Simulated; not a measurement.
# The substitutional impurity C_Si in Si (Fd-3m) at charge 0, part 2 of 2

How does the lattice of Si (Fd-3m) respond to C_Si at charge 0, and which states lie at the filling edge? The model is a cell of 64 host atoms with 1 Si taken out and 1 C put in.

Plane-wave PAW DFT, PBE; relaxation and single points of a defect supercell.

So far: The structure; Geometry, PBE.

### Step 3. Single point on the relaxed structure

Level of this step: plane-wave PAW DFT, PBE; single point of a neutral defect supercell on the structure relaxed with PBE.

The relaxed structure is kept and the sampling changed to a 2×2×2 shifted mesh. This run also reports how far each state near the gap is spread, and the spin density at the nuclei.

The sampling is now a 2×2×2 shifted mesh.

Contents of q0_M2.point/input.yaml:

```yaml
crystal:
  checkpoint: "../q0_M2.relax_smeared.run"
  host: checkpoint
basis:
  ecutwfc: 420
  xc_grid: 2
hamiltonian:
  xc: pbe
kpoints:
  mp_grid: { grid: [2, 2, 2], shift: [0.5, 0.5, 0.5] }
magnetization:
  spin_polarized: true
  initial_magnetization: 2
  spin_locking: { lock_magnetization: hard }
scf:
  occupations: { method: fermi_dirac, width: 0.01 }
  max_iter: 60
output:
  forces: true
  eigenvalues: true
  charged_corrections:
    epsilon: 12.98
    static_epsilon: 12.98
    defect_position: [0.5, 0.5, 0.5]
  eigenstates: { localisation: true }
  populations: true
  efg: {}
  band_densities: [{ bands: [v1, v1] }, { bands: [c1, c1] }]
  write_density: true
  write_potential: true
  volumetric_format: npy
checkpoint:
  read: "../q0_M2.relax_smeared.run"
  write: "../q0_M2.point.run"
  compress: false
  write_wavefunctions: false
  write_every: 100000
```

On the command line:

```sh
$ dft run input.yaml --threads 4 --pin off --max-ram 8478MiB --backend cpu --events-out ev --progress --plain --runs-dir out
```

Numbers of over 12 decimals in the logs are rounded to 6 here.

What it wrote:

```text
[...]
crystal.checkpoint: the structure is that of <dir>, a `relax` run, at its step 7: its result, under pbe at a charge of 0 e; 64 atoms read, 0 with a starting moment; crystal.structure_sha256 for this input is
[...]
Crystal: 64 atoms, lattice volume = 1309.210 Å³
Basis set: ecut = 420 eV, 25677 PW (Γ), exchange–correlation on 150×150×150 points (8 copies of the dense FFT grid, shifted against one another)
Bands: 193, of which v1, the nominal top of the filled ones, is band 128 counted from 1 (127 counted from 0)
Symmetry: 1 space group operations
[...]
k-points: 4 of 8 (time reversal used)
[...]
Starting moments: Σ|m| = 2 μB on 64 of 64 sites; this step starts from the density that it was given
[...]
iter 1 solved again at ethr=7.30e-5 eV; its pass at ethr=3.10e-3 eV (dr2=1.87e-1 eV) is discarded
[...]
SCF iter   8: F=-40304.180713 eV  HF=-40304.180713 eV  |F-HF|=1.82e-10  |Δ(HF+E_count)|=   1.31e-7  Δρ=3.61e-7 (↑3.61e-7 ↓3.59e-7)  dr2=1.71e-8  dr2_m=1.19e-10  M=2.000 μB ∫|m|=2.000 μB  ethr=3.91e-11  ⟨swp⟩=17.0  Hψ=11956  notcnv=0
SCF 1 converged in 8 iterations: F = -40304.180713 eV  dr2 = 1.71e-8
[...]
SCF converged after 8 iterations
Stability checked in part: among states of this total moment the steps that led to this state did not find it unstable. No probe was made; neither looks for a lower state of another moment (fixed_total_moment; see scf.lower_state_search)
Magnetization: 2.0000 μB (129.0000 up, 127.0000 down)
Absolute magnetization: 2.0004 μB (∫|ρ↑−ρ↓|, with the PAW one-centre terms)
[...]
Per-site moments (μB) at R_I (Å): [(0.011097, 0.976215), (0.00945098, 0.974896), (0.0098903, 0.974851), [... 61 left out ...]
Free energy (F): -40304.180713 eV
[...]
Internal energy: -40304.172644 eV  (E = F + TS)
E sigma→0 (E₀):  -40304.176679 eV
Entropy (-TS):   -0.008070 eV (-0.126 meV/atom)
Fermi energy:    6.205606 (↑ 6.790989, ↓ 5.657578) eV
[...]
--- Forces (eV/Å), atoms counted from 1 ---
  atom   1  Si     0.05563297    -0.05507847    -0.05506066
  atom   2  Si     0.11201709    -0.05060337    -0.05096727
  [... 13 atoms left out ...]
  atom  16  Si     0.01423241     0.10474278    -0.01441551
  [... 6 atoms left out ...]
  atom  23  Si     0.01712331    -0.01702641     0.10714845
  [... 10 atoms left out ...]
  atom  34  Si     0.01834108    -0.06382400    -0.06307073
  [... 3 atoms left out ...]
  atom  38  Si    -0.09203235     0.09187930     0.09149999
  [... 5 atoms left out ...]
  atom  44  Si     0.06325894    -0.06343291    -0.01779750
  [... 6 atoms left out ...]
  atom  51  Si     0.06306609    -0.01817219    -0.06283445
  [... 5 atoms left out ...]
  atom  57  C      0.05811561    -0.05906427    -0.06293306
  [... 1 atom left out ...]
  atom  59  Si     0.07916709    -0.08097228    -0.00677259
  atom  60  Si     0.07824630    -0.00617411    -0.08058829
  atom  61  Si    -0.10419351    -0.01364323    -0.01374592
  [... 3 atoms left out ...]
  max |Σ_I F_I| component: 5.19e-6 eV/Å
--- PAW observables at the nuclei: V_zz in 10²¹ V/m², potentials from the cell's mean, atoms counted from 1 ---
  [... 30 lines on atoms farther from the defect left out ...]
  atom  16  Si V_zz =    +0.709197   η = 0.5783   by run symmetry: allowed
            electrostatic potential = -1357.349347 V   contact ρ = 12811.062298 e/Å³   contact ρ_s (e/Å³): all electrons +0.327172, valence +0.326698
  [... 12 lines on atoms farther from the defect left out ...]
  atom  23  Si V_zz =    +0.719325   η = 0.5703   by run symmetry: allowed
[...]
atom  34  Si V_zz =    +0.642271   η = 0.7436   by run symmetry: allowed
[...]
atom  38  Si V_zz =    +1.099708   η = 0.0025   by run symmetry: allowed
[...]
atom  44  Si V_zz =    +0.641459   η = 0.7433   by run symmetry: allowed
[...]
atom  51  Si V_zz =    +0.640893   η = 0.7459   by run symmetry: allowed
[...]
atom  57  C  V_zz =    +0.099741   η = 0.0298   by run symmetry: allowed
[...]
atom  59  Si V_zz =    -0.368946   η = 0.9080   by run symmetry: allowed
[...]
atom  60  Si V_zz =    -0.366884   η = 0.9085   by run symmetry: allowed
[...]
atom  61  Si V_zz =    +0.707064   η = 0.5812   by run symmetry: allowed
[...]
--- Band table (eV; the first three rows and the last of 8) ---
[...]
[... further k-points left out ...]
--- Löwdin populations: 64 sites ---
  site symbol       q [e]    m [muB]
     0     Si      3.9679     0.0266
     1     Si      3.9601     0.0209
  [... 13 atoms left out ...]
    15     Si      3.7227     0.0461
  [... 6 atoms left out ...]
    22     Si      3.7229     0.0461
  [... 10 atoms left out ...]
    33     Si      3.9696     0.0211
  [... 3 atoms left out ...]
    37     Si      3.7285     0.0350
  [... 5 atoms left out ...]
    43     Si      3.9696     0.0211
  [... 6 atoms left out ...]
    50     Si      3.9696     0.0211
  [... 5 atoms left out ...]
    56      C      4.7632     0.0683
  [... 1 atom left out ...]
    58     Si      3.9705     0.0271
    59     Si      3.9705     0.0270
    60     Si      3.7226     0.0461
  [... 3 atoms left out ...]
  spilling = 0.009647 (of n_electrons = 256.000000)
--- Band densities, each state counted as filled ---
  window                                       electrons  max residual (eV)  cut levels
  bands: [v1, v1]                    1.000000 + 1.000000             7.8e-6           2
  bands: [c1, c1]                    1.000000 + 1.000000             4.7e-4           0
```

Elapsed: 3.1 min, on 4 threads of Arm Neoverse V1, shared host; peak memory 5.1 GiB.

The column dr2 measures how far the density is from self-consistency, as an energy; F and HF (Harris–Foulkes) agree once it is small.

Under PBE at a 2×2×2 shifted mesh the largest force component on this structure is 0.11 eV/Å, so it isn't at rest in these settings.

States next to the filling edge at the first k-point, on the run's own zero (eigenstates.tsv). The participation number counts the atoms that a state is spread over, of 64; bands count from 0.

```
spin  band  energy (eV)  occupation  participation  largest share on  share
down   121        4.876        1.00           55.0              Si45   0.02
down   122        4.947        1.00           54.7              Si29   0.03
down   123        5.154        1.00           52.6               Si1   0.04
down   124        5.195        1.00           51.3               Si1   0.04
down   125        5.276        1.00           54.0              Si45   0.03
down   126        5.642        0.83           61.0               Si7   0.02
down   127        5.729        0.00           61.1              Si25   0.02
down   128        6.820        0.00           51.9              Si16   0.03
down   129        6.876        0.00           62.2              Si38   0.03
down   130        6.891        0.00           61.6              Si28   0.02
down   131        7.199        0.00           55.3               Si5   0.04
  up   123        5.127        1.00           52.2               Si1   0.04
  up   124        5.156        1.00           51.4               Si1   0.04
  up   125        5.240        1.00           53.9              Si45   0.03
  up   126        5.617        1.00           61.0               Si7   0.02
  up   127        5.681        1.00           61.2              Si25   0.02
  up   128        6.753        0.98           49.7              Si16   0.04
  up   129        6.843        0.01           61.9              Si38   0.03
  up   130        6.860        0.00           61.3              Si28   0.02
  up   131        7.154        0.00           56.1               Si5   0.03
  up   132        7.273        0.00           62.1               Si9   0.02
  up   133        7.285        0.00           62.0               Si9   0.02
```

Löwdin populations of the atoms near the centre, and their excess over far atoms of the same element, which can also hold differences between inequivalent host sites (the log counts sites from 0):

```
atom  distance from the centre (Å)  electrons  excess
 C57                          0.02      4.763       -
Si38                          2.03      3.729  -0.233
Si61                          2.03      3.723  -0.239
Si16                          2.03      3.723  -0.239
Si23                          2.04      3.723  -0.238
Si44                          3.76      3.970   0.008
Si51                          3.76      3.970   0.008
Si34                          3.76      3.970   0.008
```

The atoms' spheres hold 0.76 of the 2 μB, none over 0.04 μB.

Contact couplings A = (2/3) μ0 ge μB gN μN ρs / (2S h), for each element's most abundant magnetic isotope:

```
atom  isotope  distance from the centre (Å)  contact spin density (e/Å³)  A (MHz)
 C57      13C                          0.02                        0.905     75.4
Si17     29Si                          7.72                        0.588    -38.7
Si33     29Si                          7.73                        0.588    -38.7
 Si9     29Si                          7.72                        0.588    -38.7
Si23     29Si                          2.04                        0.328    -21.6
Si16     29Si                          2.03                        0.327    -21.5
Si61     29Si                          2.03                        0.327    -21.5
Si38     29Si                          2.03                        0.206    -13.5
Si63     29Si                          5.91                        0.184    -12.1
Si15     29Si                          5.91                        0.184    -12.1
```

Spin density in the ac plane at fractional y = 0.500, through the centre, with atoms of Si and C within 0.45 Å of it.

Ten even steps from '0' (0.01 × 1e-2 e/Å³) to '9' (2.39 × 1e-2 e/Å³), each cell a mean:
```
0110000000000000011000000000010
1111000000000000111000000000000
0001100000000000000000000111000
0000100000000000000000000111000
0000000000000000000001100000000
0000000000000000000000000000000
0000000000000000000000001100000
0000000001111000001110001110000
0000000001111000001110000000000
0000000000110000000111000000000
0000000000000046410000000000011
0000000000000289940000000000010
0110000000000168940000000000000
0111000000110012210000000000000
0000000000111000000110000000000
0000000000111100001110000000000
0000001000000000000000000000000
0000000000000000000000000000000
0000000001100000000000000000000
0001110001100000000000000110000
0001110000000000000000000010000
0000100000000000000000000000000
1100000000000110000000000000011
0000000000000100000000000000010
```
Columns run along a (10.9 Å), rows up along c (10.9 Å). Atoms in or near the plane, at fractional coordinates: Si at (0.00, 0.00), Si at (0.26, 0.26), Si at (0.00, 0.50), Si at (0.26, 0.74), Si at (0.50, 0.00), Si at (0.74, 0.26), C at (0.50, 0.50), Si at (0.74, 0.74).

Electrostatic potential energy in the ac plane at fractional y = 0.500, through the centre, with atoms of Si and C within 0.45 Å of it. With pseudopotentials it is smooth inside the atoms' cores, unlike the true potential.

Values in eV, 13 rows by 16 columns, each cell a mean:
```
-29  -1   8   9   9   8   4 -22 -29   0   8   9   9   8   4 -22
  6   7   7   7   7   7   7   6   6   7   7   7   7   7   7   6
  9   8   5 -16 -26  -2   8   9   9   8   3 -21 -22   2   8   9
  9   9   4 -30 -44  -8   7   9   9   8   0 -38 -39  -2   8   9
  8   7   6   2   0   5   5   7   7   5   5   1   1   6   7   8
-17   2   8   9   9   7   5  -3  -7   4   6   8   9   8   5 -12
-45  -6   8   9   9   8   6 -27 -38   3   7   9   9   9   2 -37
 -6   5   7   8   8   6   4   3   2   4   5   8   8   8   6  -3
  9   8   6  -4 -10   3   6   7   8   6   4  -7  -7   5   7   8
  9   9   3 -34 -48 -10   8   9   9   8  -1 -42 -43  -3   8   9
  9   8   6  -7 -14   2   8   9   9   8   5 -10 -11   4   8   9
  2   6   7   8   8   7   7   3   2   6   7   8   8   7   6   3
-39  -4   8   9   9   9   3 -32 -39  -3   8   9   9   9   2 -31
```
Columns run along a (10.9 Å; values clipped at the 3rd and 97th percentile), rows up along c (10.9 Å). Atoms in or near the plane, at fractional coordinates: Si at (0.00, 0.00), Si at (0.26, 0.26), Si at (0.00, 0.50), Si at (0.26, 0.74), Si at (0.50, 0.00), Si at (0.74, 0.26), C at (0.50, 0.50), Si at (0.74, 0.74).

Valence density in the ac plane at fractional y = 0.500, through the centre, with atoms of Si and C within 0.45 Å of it. It is the smooth field of the valence electrons, not physical close to the nuclei.

Ten steps, logarithmic in the rise over the least value, from '_' (0.0 e/Å³) to '@' (1.6 e/Å³), each cell a mean:
```
++****++==::..____..::==++****++++****++--::______::--++****++
******++==--::::::::--==++**********++++==--::::::--==++++****
++++++++================++++++++++++++==================++++++
------====++++++****++++====--------====++++****++++++====----
....::--++************++==--::....::--==************++==--::..
____::--++****++==****++==::..____..--++****++==++**++==::..__
__..::--++****++==****++==::..__..::--++****++==****++==--..__
::::--==++************++==--::::::--==++************++==--::::
========++++++++++++++++++==========++++++++++++++++++========
****++++====------====++++++********++++======----====++++****
******++==--::....::--==++##%%@@%%##**++==--::....::--++******
==++**++==::..____..::==++##@@@@@@%%**++--::..____..--++****++
++****++==::..__....--==++##@@@@@@%%**++--::..__..::--++****++
******++==--::::::--====++**##%%####**++==----::::--==++******
++++++++==========++++++++++++++++++++++++++============++++++
------==++++**********++++==------====++************++====----
....::==++************++==--::....::==++************++==--::..
____::--++****==--****++==::..____..--++****==--++**++==::..__
__..::--++******++****++==::..____..--==******++****++==--..__
::::--==++++**********++==--::::::::--==++**********++==--::::
==========++++++++++++++================++++++++++++==========
****++++====--------====++++********++++==----------==++++****
******++==--::....::--==++************++--::......::--++******
--++**++==::..____..::==++**++====****++--..______..--++****++
```
Columns run along a (10.9 Å), rows up along c (10.9 Å). Atoms in or near the plane, at fractional coordinates: Si at (0.00, 0.00), Si at (0.26, 0.26), Si at (0.00, 0.50), Si at (0.26, 0.74), Si at (0.50, 0.00), Si at (0.74, 0.26), C at (0.50, 0.50), Si at (0.74, 0.74).

From the caveats of place-levels on the PBE run of this state at a 2×2×2 shifted mesh, each cut to its opening words:

- charge 0 (2 μB): its moments are held at its close (magnetization.spin_locking), by a field of 0.567 eV a Bohr magneton, and its energy and levels are of the state that this [...]

### Step 4. Summary of results

- charge: 0
- total moment: 2.00 μB, locked in the input
- energy over the lowest state of this charge, uncorrected: 1.11 eV
- energy gained in the first finished relaxation of this state as set up: 2.76 eV, from the randomly displaced start
- largest displacement from the ideal sites: 0.34 Å
- neighbours of C57: Si 2.03, Si 2.03, Si 2.03, Si 2.05, Si 3.77, Si 3.77, Si 3.77, Si 3.77, Si 3.77, Si 3.77, Si 3.77, Si 3.77, Si 3.77, Si 3.77 Å
- move of C57 off its site: 0.01 Å
- states at the filling edge: filled in part

At charge 0 the cell relaxes by 2.76 eV from its start (a figure that depends in part on that start) in its first finished relaxation; after the last one (PBE) atoms stand up to 0.34 Å from the ideal sites. place-levels (PBE) holds charge 0 at 0 μB (lowest) and 2 μB (1.11 eV over the lowest). Another run of this charge, with another spin or start, lies 1.11 eV lower under PBE at a 2×2×2 shifted mesh, so this is not the ground state. The energy fell by 2.757 eV from the randomly displaced start; against the sites as typed, Si61 ends farthest off, by 0.34 Å, once the mean shift is taken out. Under PBE at a 2×2×2 shifted mesh, some levels at the filling edge are filled in part, under a smearing of 0.01 eV. Under PBE the spin or a carrier reads as spread out; as far as it is, those hyperfine couplings shrink as the cell grows and aren't those of a centre alone. What this leaves open: PBE makes the gap too small and tends to spread out bound carriers; force components of up to 0.11 eV/Å remain in a run at the final settings.

[Logs are printed without paths, hosts, clocks, repeated set-up lines and the standing remarks that a program may print on its own settings, such as how far it seeks lower states.]

[Hosts, paths, dates, database ids (printed as entryN), source tags and the programs' standing remarks are cut or masked in the printed files.]

[A defect's name tells the site on which it was built; relaxed atoms can leave that site.]

[For some hosts the program warned that the k-mesh of the response run may be too coarse for force constants and the static dielectric constant; such warnings are not shown here.]
